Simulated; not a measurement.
**KLaMgWO6 (F-43m): how G0W0 depends on its starting point**

How much of the starting functional survives in the G0W0 gap of KLaMgWO6 (F-43m)?

Program: an electronic-structure code. Level of theory: G0W0 on several functionals, plane waves, PAW. Results are calculated unless marked as measured.

### 1. Starting point

It takes space group F-43m (No. 216, cubic). The conventional cell has a = 7.993 Å, b = 7.993 Å, c = 7.993 Å, α = 90.00°, β = 90.00°, γ = 90.00°. K has 12 O at 2.83 Å nearest. Nearest to La lie 12 O at 2.83 Å. Mg has 6 O at 2.06 Å nearest. Nearest to W lie 6 O at 1.94 Å. O has 1 W at 1.94 Å and 1 Mg at 2.06 Å and 2 La at 2.83 Å and 2 K at 2.83 Å nearest. Farther neighbours and most contacts between anions are not listed.

The cell and positions are those that the Materials Project relaxed with its own functionals (PBE, PBE+U or r2SCAN), kept fixed. Spin-orbit coupling is left out unless a step names it.

### 2. G0W0 on PBE

G0W0 replaces the xc potential by the self-energy, built once from these orbitals. Only a window of levels is corrected, while the sums run over the empty bands that the input names. This step takes PAW set soft_1 files.

This step: G0W0 on PBE, plane waves, PAW; PAW set soft_1.

input.yaml reads:

```yaml
crystal:
  lattice:
    - [0.0, 3.99643456, 3.99643456]
    - [3.99643456, 0.0, 3.99643456]
    - [3.99643456, 3.99643456, 0.0]
  atoms:
    - { symbol: K, position: [0.75, 0.75, 0.75] }
    - { symbol: La, position: [0.25, 0.25, 0.25] }
    - { symbol: Mg, position: [0.0, 0.0, 0.0] }
    - { symbol: W, position: [0.5, 0.5, 0.5] }
    - { symbol: O, position: [0.74286857, 0.25713143, 0.25713143] }
    - { symbol: O, position: [0.25713143, 0.74286857, 0.74286857] }
    - { symbol: O, position: [0.74286857, 0.74286857, 0.25713143] }
    - { symbol: O, position: [0.25713143, 0.25713143, 0.74286857] }
    - { symbol: O, position: [0.25713143, 0.74286857, 0.25713143] }
    - { symbol: O, position: [0.74286857, 0.25713143, 0.74286857] }
kpoints:
  mp_grid: { grid: [4, 4, 4] }
hamiltonian:
  xc: pbe
  pseudopotentials: { kind: paw, paw: { folder: soft_1 } }
scf:
  occupations: { method: fixed }
gw:
  n_empty_bands: 700
  ecut_chi: 180.0
  qp_bands: [v3, c3]
  qp_kpoints: band_edges
  screening: { model: contour_deformation }
```

On the command line:

```console
$ dft run input.yaml --threads 2 --pin off --max-ram 92160MiB --backend cuda --events-out ev --progress --plain --runs-dir out --devices 1 --max-vram 13GiB
```

Numbers of over 12 decimals in the logs are rounded to 6 here.

The log of the run:

```text
GPUs: using 1 of 1 available (devices: 1).
Engine: dft, x86_64-unknown-linux-gnu
Pseudopotentials: kind: paw
Pseudopotential: K, paw, valence charge 9, recommended cutoff 420 eV (normal), soft_1/K.paw
Pseudopotential: La, paw, valence charge 11, recommended cutoff 420 eV (normal), soft_1/La.paw
Pseudopotential: Mg, paw, valence charge 10, recommended cutoff 420 eV (normal), soft_1/Mg.paw
Pseudopotential: W, paw, valence charge 14, recommended cutoff 420 eV (normal), soft_1/W.paw
Pseudopotential: O, paw, valence charge 6, recommended cutoff 420 eV (normal), soft_1/O.paw
Functional definition: PBE
  parameter kappa = 0.804
  parameter beta = 0.066725
  exchange = pbe_x(kappa = kappa, mu = beta*pi^2/3)
  correlation = pbe_c(beta = beta)
device memory: the entry about to start is reckoned to put 1.9 GiB on a device that reports 40.6 GiB free (of which the cap on the GPU budget leaves the run 13.0 GiB)
GPU FFT provider: cuFFT
GPU libraries: cuBLAS 13.8.2, cuFFT 12.4.0, cuSOLVER 12.3.4
Crystal: 10 atoms, lattice volume = 127.658 Å³
Basis set: ecut = 420 eV, 2445 PW (Γ)
Bands: 50, of which v1, the nominal top of the filled ones, is band 40 counted from 1 (39 counted from 0)
Symmetry: 24 space group operations
Space group: F-43m (ITA 216), of the structure as read, at distance tolerance 5.0e-5 Å
k-points: 8 of 64 (time reversal used)
Non-local potential: K, projectors of the file, l = 0: 3, l = 1: 2, l = 2: 2
Non-local potential: La, projectors of the file, l = 0: 3, l = 1: 2, l = 2: 2, l = 3: 3
Non-local potential: Mg, projectors of the file, l = 0: 3, l = 1: 2, l = 2: 1
Non-local potential: W, projectors of the file, l = 0: 3, l = 1: 2, l = 2: 2, l = 3: 1
Non-local potential: O, projectors of the file, l = 0: 2, l = 1: 2, l = 2: 1
PAW form: soft (Blöchl's): semilocal exchange-correlation on the pseudo side does not see the compensation charge
PAW one-centre angular grid: K, 110 points (default); XC on 64 Gauss nodes
PAW one-centre angular grid: La, 590 points (default); XC on 64 Gauss nodes
PAW one-centre angular grid: Mg, 110 points (default); XC on 64 Gauss nodes
PAW one-centre angular grid: W, 590 points (default); XC on 64 Gauss nodes
PAW one-centre angular grid: O, 110 points (default); XC on 64 Gauss nodes
Initial density: superposition of atomic densities (chi_scale 0.1, normalization cell, long waves kept (reshape's long-wave potential 0.01 eV rms))
Initial wavefunctions: pseudopotential atomic-orbital guess
GPU buffer pool allocated for 64000 grid points (all kernels)
GPU transforms: local potential and band sums: pruned to the plane-wave sphere, on 40×40×40
Functional: x = pbe(κ = 0.804, μ = 0.219515), c = pbe(β = 0.066725)
SCF iter   1: F=—  HF=-23517.707006 eV  |F-HF|=—  |Δ(HF+E_count)|=         —  Δρ=8.23e-2  dr2=1.72e1  ethr=3.10e-3  ⟨swp⟩=4.0  Hψ=1317  notcnv=0  defer=24
preconditioner: auto → Resta (q_TF=auto, 2.524 Å⁻¹)  ε∞=7.1  [insulator: Δε(μ)=1.737 eV  Ē_g=10.280 eV  n_scr=26 (ndim 8)  ℏωp=25.5 eV  f_vac=0.000  ε∞_Penn≈7.1]
SCF iter   2: F=—  HF=-23513.959076 eV  |F-HF|=—  |Δ(HF+E_count)|=    3.75e0  Δρ=3.70e-2  dr2=2.18e0  ethr=3.10e-3  ⟨swp⟩=2.6  Hψ=833  notcnv=0  defer=27
SCF iter   3: F=—  HF=-23513.545686 eV  |F-HF|=—  |Δ(HF+E_count)|=   4.13e-1  Δρ=1.29e-2  dr2=2.20e-1  ethr=2.73e-3  ⟨swp⟩=4.5  Hψ=1172  notcnv=0  defer=33
SCF iter   4: F=—  HF=-23513.536643 eV  |F-HF|=—  |Δ(HF+E_count)|=   9.04e-3  Δρ=5.95e-3  dr2=5.09e-2  ethr=2.75e-4  ⟨swp⟩=3.1  Hψ=713  notcnv=0  defer=28
SCF iter   5: F=—  HF=-23513.536468 eV  |F-HF|=—  |Δ(HF+E_count)|=   1.76e-4  Δρ=2.18e-3  dr2=1.06e-2  ethr=6.37e-5  ⟨swp⟩=3.5  Hψ=596  notcnv=0  defer=59
SCF iter   6: F=—  HF=-23513.535415 eV  |F-HF|=—  |Δ(HF+E_count)|=   1.05e-3  Δρ=5.08e-4  dr2=6.67e-4  ethr=1.33e-5  ⟨swp⟩=2.2  Hψ=581  notcnv=0  defer=56
SCF iter   7: F=—  HF=-23513.535389 eV  |F-HF|=—  |Δ(HF+E_count)|=   2.61e-5  Δρ=1.58e-4  dr2=7.00e-5  ethr=8.33e-7  ⟨swp⟩=2.6  Hψ=662  notcnv=0  defer=60
SCF iter   8: F=—  HF=-23513.535374 eV  |F-HF|=—  |Δ(HF+E_count)|=   1.43e-5  Δρ=3.63e-5  dr2=3.30e-6  ethr=8.75e-8  ⟨swp⟩=2.1  Hψ=638  notcnv=0  defer=60
SCF iter   9: F=—  HF=-23513.535374 eV  |F-HF|=—  |Δ(HF+E_count)|=   4.39e-7  Δρ=1.36e-5  dr2=4.97e-7  ethr=4.13e-9  ⟨swp⟩=2.1  Hψ=696  notcnv=0  defer=59
SCF iter  10: F=-23513.535374 eV  HF=-23513.535374 eV  |F-HF|=6.49e-9  |Δ(HF+E_count)|=   3.33e-9  Δρ=2.81e-6  dr2=1.44e-8  ethr=1.25e-10  ⟨swp⟩=9.2  Hψ=1503  notcnv=0
SCF 1 converged in 10 iterations: F = -23513.535374 eV  dr2 = 1.44e-8
  greatest PAW one-centre occupation: 1.000 electrons in one spin orbital (limit 2), on the Mg atom at site 2 (counted from 0), in its partial waves of l = 0
device memory: the entry about to start is reckoned to put 2.4 GiB on a device that reports 40.5 GiB free (of which the cap on the GPU budget leaves the run 13.0 GiB)
NSCF: frozen V_eff on 8 k-points
the band table was solved once the SCF had ended and its energy, with any forces and stress, was formed, with the checks that follow a solve (1422 applications of the Hamiltonian). They found nothing against the state; the energy, forces and stress were not computed again (output.eigenvalues in the input reference)
[...]
E_kinetic    = 1937.433901
  E_local      = -5239.686064  (includes V_loc(G=0)·N_el)
  E_nonlocal   = 583.500257
  E_hartree    = 1910.628454
  E_xc         = -1003.172765
  E_vxc        = -1125.381312  (∫ρ·V_xc dr)
  E_paw        = -16052.233158  (= ΣΔE_a)
  E_vpaw       = -565.993619  (= ΣTr[D̂ρ^β])
  E_aug_tail   = 0.004767  (compensation charges beyond the density's cutoff)
  E_ewald      = -5650.010765
  E_smearing   = -0.000000  (= −TS)
  E_closure    = 0.000000  (closes the sum)
  Σ components = -23513.535374   (vs F -23513.535374, Δ=0.00e0)
--- Band table (eV; the first three rows and the last of 8) ---
  k-point 0: bands = [... 36 lower, 8.6172, 9.1109, 9.1109, 9.1109, 11.8624, 11.8624, 11.8624, 12.3522, ... 6 higher]
  k-point 1: bands = [... 36 lower, 8.4955, 8.8180, 8.8180, 8.9702, 11.9704, 12.0479, 12.0479, 12.3413, ... 6 higher]
  k-point 2: bands = [... 36 lower, 8.3038, 8.5378, 8.5378, 8.7910, 12.0397, 12.1327, 12.1327, 12.3359, ... 6 higher]
  k-point 7: bands = [... 36 lower, 7.9633, 8.0084, 8.5158, 8.7531, 12.0032, 12.2586, 12.2680, 12.2914, ... 6 higher]
--- G₀W₀: contour deformation, 7 samples at zero and on the imaginary axis and 1 off it, 64 q-points, 700 empty bands' worth ---
  eigenvalues of the whole cell's RPA ε∞ on this k-mesh (on a slab, of 1 + 4πα/V) = 4.6700, 4.6700, 4.6700; static W/v taken at q = 0 is 0.214133
  bands read: the sum over 740 bands ends inside a degenerate multiplet in 2 slots, whose members it reads at an even weight; the widest, k=0: bands 739 to 741 (counted from 1) at 2/3 each
  gw.qp_kpoints: band_edges: 8 of 8 stored k-points solved, in 1 pass; an edge of the gap read off the rows below is read off those points alone
  `?` marks the rows in doubt; gw_qp.tsv's column doubts and the gw_qp event give each row's grounds
    ik  band        ε_KS         Σx   Σc(E_QP)       V_xc       Z   E_QP_lin       E_QP  E_QP is
     0    38      9.1109   -25.9878     4.4577   -20.9312  0.7211     8.5049     8.5120  root
     0    39      9.1109   -25.9878     4.4577   -20.9312  0.7211     8.5049     8.5120  root
     0    40      9.1109   -25.9878     4.4577   -20.9312  0.7211     8.5049     8.5120  root
     0    41     11.8624   -14.8840    -4.7588   -20.6840  0.7659    12.9223    12.9036  root
     0    42     11.8624   -14.8840    -4.7588   -20.6840  0.7659    12.9223    12.9036  root
     0    43     11.8624   -14.8840    -4.7588   -20.6840  0.7659    12.9223    12.9036  root
     1    38      8.8180   -25.6472     4.5066   -20.4963  0.7201     8.1648     8.1737  root
     1    39      8.8180   -25.6472     4.5066   -20.4963  0.7201     8.1648     8.1737  root
     1    40      8.9702   -25.8586     4.5311   -20.7049  0.7189     8.3394     8.3475  root
     1    41     11.9704   -16.5985    -6.1914   -24.5889  0.7349    13.8706    13.7694  root ?
     1    42     12.0479   -16.3914    -6.1134   -24.2497  0.7366    13.8852    13.7928  root
     1    43     12.0479   -16.3914    -6.1134   -24.2497  0.7366    13.8852    13.7928  root
     2    38      8.5378   -25.6033     4.5126   -20.4192  0.7206     7.8562     7.8663  root
     2    39      8.5378   -25.6033     4.5126   -20.4192  0.7206     7.8562     7.8663  root
     2    40      8.7910   -25.7285     4.6850   -20.3784  0.7151     8.1159     8.1260  root
     2    41     12.0397   -17.9321    -7.5345   -27.7546  0.7103    14.5925    14.3276  root ?
     2    42     12.1327   -17.6988    -7.6797   -27.6851  0.7093    14.7105    14.4393  root ?
     2    43     12.1327   -17.6988    -7.6797   -27.6851  0.7093    14.7105    14.4393  root ?
     3    38      8.6920   -25.6979     4.5552   -20.4790  0.7198     8.0185     8.0283  root
     3    39      8.6920   -25.6979     4.5552   -20.4790  0.7198     8.0185     8.0283  root
     3    40      9.0870   -25.8974     4.4538   -20.8347  0.7214     8.4707     8.4781  root
     3    41     11.7173   -15.1400    -5.3305   -21.7999  0.7592    13.0834    13.0467  root
     3    42     12.2059   -18.6750    -8.4523   -29.6425  0.6940    15.1167    14.7211  root ?
     3    43     12.2059   -18.6750    -8.4523   -29.6425  0.6940    15.1167    14.7211  root ?
     4    38      8.2744   -25.1024     4.6471   -19.7569  0.7130     7.5636     7.5761  root
     4    39      8.4588   -25.6910     4.5972   -20.3994  0.7198     7.7533     7.7645  root
     4    40      8.8892   -25.6491     4.5058   -20.5081  0.7193     8.2454     8.2540  root
     4    41     11.8892   -16.6521    -6.3709   -24.9048  0.7339    13.8851    13.7710  root ?
     4    42     12.2430   -19.6854    -9.7520   -32.2711  0.6748    15.6684    15.0767  root ?
     4    43     12.2510   -19.5667    -9.7390   -32.1200  0.6746    15.6536    15.0652  root ?
     5    38      8.4686   -25.2691     4.5315   -20.0748  0.7164     7.7957     7.8059  root
     5    39      8.5661   -25.4027     4.5530   -20.1709  0.7187     7.8769     7.8874  root
     5    40      8.7821   -25.5625     4.5854   -20.3258  0.7167     8.1212     8.1308  root
     5    41     12.0343   -18.2124    -7.8227   -28.4271  0.7054    14.7407    14.4262  root ?
     5    42     12.1774   -18.5642    -8.3004   -29.3633  0.6974    15.0449    14.6761  root ?
     5    43     12.2068   -17.5987    -7.5323   -27.3702  0.7089    14.6872    14.4460  root ?
     6    38      8.3437   -25.7994     4.5682   -20.5242  0.7218     7.6252     7.6368  root
     6    39      8.3437   -25.7994     4.5682   -20.5242  0.7218     7.6252     7.6368  root
     6    40      9.0683   -25.8266     4.4754   -20.7234  0.7216     8.4326     8.4406  root
     6    41     11.6354   -15.4390    -5.6589   -22.5882  0.7553    13.1762    13.1257  root
     6    42     12.2763   -20.3316   -11.0513   -34.3836  0.6576    16.1072    15.2770  root ?
     6    43     12.2848   -20.3685   -10.7440   -34.0855  0.6606    16.0372    15.2577  root ?
     7    38      8.0084   -24.8790     4.8197   -19.3396  0.7045     7.2733     7.2887  root
     7    39      8.5158   -25.3569     4.4870   -20.2065  0.7188     7.8426     7.8525  root
     7    40      8.7531   -25.4499     4.5500   -20.2459  0.7176     8.0895     8.0991  root
     7    41     12.0032   -18.3404    -7.8443   -28.6036  0.7049    14.7432    14.4222  root ?
     7    42     12.2586   -18.2452    -8.0335   -28.6635  0.6980    14.9674    14.6434  root ?
     7    43     12.2680   -20.3286   -10.6409   -33.9462  0.6630    16.0047    15.2446  root ?
[key lines of the parts left out:]
SCF converged after 10 iterations
Free energy (F): -23513.535374 eV
Fermi energy:    9.110940 eV
```

It took 23 s on 1 × NVIDIA H100 80GB HBM3 (shared by 6 runs) with 2 threads of AMD EPYC 7R13 (Zen 3), shared host; peak memory 2.2 GiB; 35 s of CPU time.

This step gave:

| Property | Result |
| --- | --- |
| bands summed | 740 |
| RPA ε∞ on this mesh (eigenvalues) | 4.670, 4.670, 4.670 |
| plane waves in the screening matrix | 725 |
| q-points in the mesh | 64 |
| G0W0 gap on the mesh | 4.392 eV |
| k of the valence top | 0, 0, 0 |
| k of the conduction bottom | 0, 0, 0 |
| starting gap on the mesh | 2.524 eV |
| Z at the valence top | 0.7211 |
| Z at the conduction bottom | 0.7659 |
| least direct G0W0 gap on the computed points | 4.392 eV |

The gap on the mesh goes from 2.52 eV to 4.39 eV, a correction of +1.87 eV, though a band edge has moved to another state.

(Part 1 of 2 ends here.)

[Paths, hosts, dates, memory and timing lines, banners, echoed tables and standing remarks are left out of the program output.]

[Logs are printed without paths, hosts, clocks, repeated set-up lines and the standing remarks that a program may print on its own settings, such as how far it seeks lower states.]

[Runs of the session that timed out or met a known fault of the program may be left out.]

[Cells called generated may have been cut or substituted from an entry of the Crystallography Open Database or the Materials Project.]

[Hosts, paths, dates, database ids (printed as entryN), source tags and the programs' standing remarks are cut or masked in the printed files.]
